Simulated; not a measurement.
# Br_Cl in ThCl4 (I4_1/amd), charge 0, part 2 of 2

Aim: the structure, spin and electronic states of Br_Cl in ThCl4 (I4_1/amd) with charge 0. The model is a cell of 80 host atoms with 1 Cl taken out and 1 Br put in.

Plane-wave PAW DFT, PBEsol; relaxation and single points of a defect supercell.

So far: The starting structure; Relaxation, PBEsol.

## Step 3: Levels and charges at this geometry

Level of this step: plane-wave PAW DFT, PBEsol; single point of a supercell; PAW set soft_1.

The energy is taken again at one point at (¼, ¼, ¼), on the same structure. This run also reports how far each state near the gap is spread.

The sampling is now one point at (¼, ¼, ¼).

Input file q0.semi/input.yaml:

```yaml
crystal:
  checkpoint: "../q0.relax.run"
  host: checkpoint
basis:
  ecutwfc: 420
  xc_grid: 2
hamiltonian:
  xc: pbesol
  pseudopotentials: { kind: paw, paw: { folder: soft_1 }, xc_functional: pbe }
kpoints:
  mp_grid: { grid: [1, 1, 1], shift: [0.25, 0.25, 0.25] }
scf:
  occupations: { method: fixed }
  max_iter: 100
output:
  forces: true
  charged_corrections:
    epsilon: [4.05, 4.05, 3.65]
    static_epsilon: [11.69, 11.69, 6.61]
    defect_position: [0.620686, 0.46344, 0.657247]
  eigenvalues: true
  eigenstates: { localisation: true }
  populations: true
checkpoint:
  read: "../q0.relax.run"
  write: "../q0.semi.run"
  compress: false
  write_wavefunctions: false
  write_every: 100000
```

Run with:

```sh
> dft run input.yaml --threads 8 --pin off --max-ram 17899MiB --backend cpu --events-out ev --progress --plain --runs-dir out
```

Numbers of over 12 decimals in the logs are rounded to 6 here.

The log of the run:

```text
[...]
crystal.checkpoint: the structure is that of <dir>, a `relax` run, at its step 6: its result, under pbesol at a charge of 0 e; 80 atoms read, 0 with a starting moment; crystal.structure_sha256 for this input is
Th: projections on atomic orbitals take those of the free atom [Xe 4f14 5d10] 5f0 6s2 6p6 6d2 7s2, of charge +0.00 (hamiltonian.pseudopotentials.projection_atoms); [...]
[...]
Crystal: 80 atoms, lattice volume = 2140.224 Å³
Basis set: ecut = 420 eV, 41909 PW (Γ), exchange–correlation on 192×192×192 points (8 copies of the dense FFT grid, shifted against one another)
Bands: 400, of which v1, the nominal top of the filled ones, is band 320 counted from 1 (319 counted from 0)
Symmetry: 1 space group operations
[...]
k-points: 1
[...]
Stability of the state it starts from, as read at its close in the unpolarized treatment: not read negative (Ritz values of 1 − χ₀K, real part plus size of imaginary part, from 1.0 to 1.5, by its mixing steps under no symmetry)
[...]
iter 1 solved again at ethr=1.90e-6 eV; its pass at ethr=3.10e-3 eV (dr2=1.22e-2 eV) is discarded
[...]
SCF iter   5: F=-278726.618967 eV  HF=-278726.618967 eV  |F-HF|=6.93e-8  |Δ(HF+E_count)|=   1.30e-6  Δρ=1.37e-6  dr2=4.88e-8  ethr=1.56e-11  ⟨swp⟩=13.0  Hψ=2393  notcnv=0
SCF 1 converged in 5 iterations: F = -278726.618967 eV  dr2 = 4.88e-8
[...]
SCF converged after 5 iterations
Free energy (F): -278726.618967 eV
[...]
Internal energy: -278726.618967 eV  (E = F + TS)
E sigma→0 (E₀):  -278726.618967 eV
Fermi energy:    4.079131 eV
[...]
--- Forces (eV/Å), atoms counted from 1 ---
  atom   1  Th     0.00123054     0.00458909     0.00075720
  atom   2  Th     0.00220423     0.00039750     0.00344477
  [... 7 atoms left out ...]
  atom  10  Cl     0.01122307    -0.00022182     0.00750509
  [... 42 atoms left out ...]
  atom  53  Br    -0.00238253     0.01481525     0.01041744
  atom  54  Cl    -0.01098834    -0.00154280     0.00813426
  atom  55  Cl     0.01292328    -0.00044091    -0.00862352
  [... 2 atoms left out ...]
  atom  58  Cl    -0.01240087    -0.00328143    -0.00803171
  atom  59  Cl     0.00212455    -0.01343559     0.00812681
  [... 11 atoms left out ...]
  atom  71  Th    -0.00219597     0.00506457     0.00072326
  atom  72  Th     0.00069746     0.00021405    -0.00658260
  [... 3 atoms left out ...]
  atom  76  Cl     0.00057396    -0.01285103    -0.00584645
  [... 3 atoms left out ...]
  atom  80  Cl     0.01046921    -0.00084974     0.00602901
  max |Σ_I F_I| component: 5.30e-6 eV/Å
--- Band table (eV) ---
[...]
--- Löwdin populations: 80 sites ---
  site symbol       q [e]
     0     Th     11.2597
     1     Th     11.2600
  [... 7 atoms left out ...]
     9     Cl      7.1544
  [... 42 atoms left out ...]
    52     Br      7.0687
    53     Cl      7.1522
    54     Cl      7.1517
  [... 2 atoms left out ...]
    57     Cl      7.1515
    58     Cl      7.1501
  [... 11 atoms left out ...]
    70     Th     11.2881
    71     Th     11.3105
  [... 3 atoms left out ...]
    75     Cl      7.1573
  [... 3 atoms left out ...]
    79     Cl      7.1515
  spilling = 0.003187 (of n_electrons = 640.000000)
```

Run time: 33 s. Hardware: 8 threads of Arm Neoverse V2, shared host; peak memory 4.3 GiB.

Under PBEsol at one point at (¼, ¼, ¼) the largest force component on this structure is 0.02 eV/Å.

From eigenstates.tsv, first k-point; energies on the run's zero. The participation number counts the atoms that a state is spread over, of 80; bands count from 0.

```
spin  band  energy (eV)  occupation  participation  largest share on  share
both   314        3.858        2.00           39.3              Br53   0.09
both   315        3.871        2.00           14.4              Br53   0.24
both   316        3.923        2.00           50.9              Cl17   0.04
both   317        3.942        2.00           44.8              Br53   0.06
both   318        3.966        2.00           19.8              Br53   0.19
both   319        4.079        2.00            6.7              Br53   0.34
both   320        7.972        0.00           17.9              Th11   0.11
both   321        7.974        0.00           19.6              Th12   0.09
both   322        7.978        0.00           17.6              Th21   0.11
both   323        7.979        0.00           20.8              Th42   0.08
both   324        7.985        0.00           21.5              Th21   0.10
```

Under PBEsol at one point at (¼, ¼, ¼), the highest filled state is spread over 7 of 80 atoms, and the lowest empty one, 3.89 eV above it, is spread over 18 of 80 atoms.

Löwdin populations of the atoms near the centre, and their excess over far atoms of the same element, which can also hold differences between inequivalent host sites (the log counts sites from 0):

| atom | distance from the centre (Å) | electrons | excess |
| --- | --- | --- | --- |
| Br53 | 0.15 | 7.069 | - |
| Th72 | 2.79 | 11.311 | 0.050 |
| Th71 | 2.91 | 11.288 | 0.028 |
| Cl76 | 3.14 | 7.157 | 0.004 |
| Cl59 | 3.15 | 7.150 | -0.003 |
| Cl55 | 3.52 | 7.152 | -0.002 |
| Cl58 | 3.53 | 7.152 | -0.002 |
| Cl54 | 3.63 | 7.152 | -0.001 |

From the caveats of place-levels on the PBEsol run of this state at one point at (¼, ¼, ¼), each cut to its opening words:

- charge 0: its displacements don't fall off away from the defect: farther atoms stand 0.021 Å off the host's places

## Step 4: Outcome

| Item | Value |
| --- | --- |
| charge | 0 |
| total moment | none, the run has no spin polarisation |
| energy gained in the first finished relaxation of this state as set up | 0.66 eV, from the randomly displaced start |
| largest displacement from the ideal sites | 0.15 Å |
| neighbours of Br53 | Th 2.83, Th 3.02, Cl 3.14, Cl 3.28, Cl 3.41, Cl 3.41 Å |
| move of Br53 off its site | 0.15 Å |
| highest filled state at the first k-point | spread over 7 of 80 atoms |
| lowest empty state at the first k-point | 3.89 eV above it, spread over 18 of 80 atoms |

**Reading.** At charge 0 the cell relaxes by 0.66 eV from its start (a figure that depends in part on that start) in its first finished relaxation; after the last one (PBEsol) atoms stand up to 0.15 Å from the ideal sites; at the first k-point the highest filled state is spread over 7 of 80 atoms and the lowest empty one lies 3.89 eV above it. place-levels (PBEsol) holds charge 0 at 0 μB, and puts (+1/0) at 0.00 eV (with band filling) and (0/−1) at 3.73 eV (with band filling) above the valence top, with a gap of 3.73 eV. The energy fell by 0.662 eV from the randomly displaced start; against the sites as typed, Br53 ends farthest off, by 0.15 Å, once the mean shift is taken out. Keep in mind: one k-point off the zone centre stands for the whole zone; PBEsol makes the gap too small and tends to spread out bound carriers; spin–orbit coupling, which can matter with heavy atoms, is left out.

[Logs are printed without paths, hosts, clocks, repeated set-up lines and the standing remarks that a program may print on its own settings, such as how far it seeks lower states.]

[Hosts, paths, dates, database ids (printed as entryN), source tags and the programs' standing remarks are cut or masked in the printed files.]

[A defect's name tells the site on which it was built; relaxed atoms can leave that site.]

[For some hosts the program warned that the k-mesh of the response run may be too coarse for force constants and the static dielectric constant; such warnings are not shown here.]
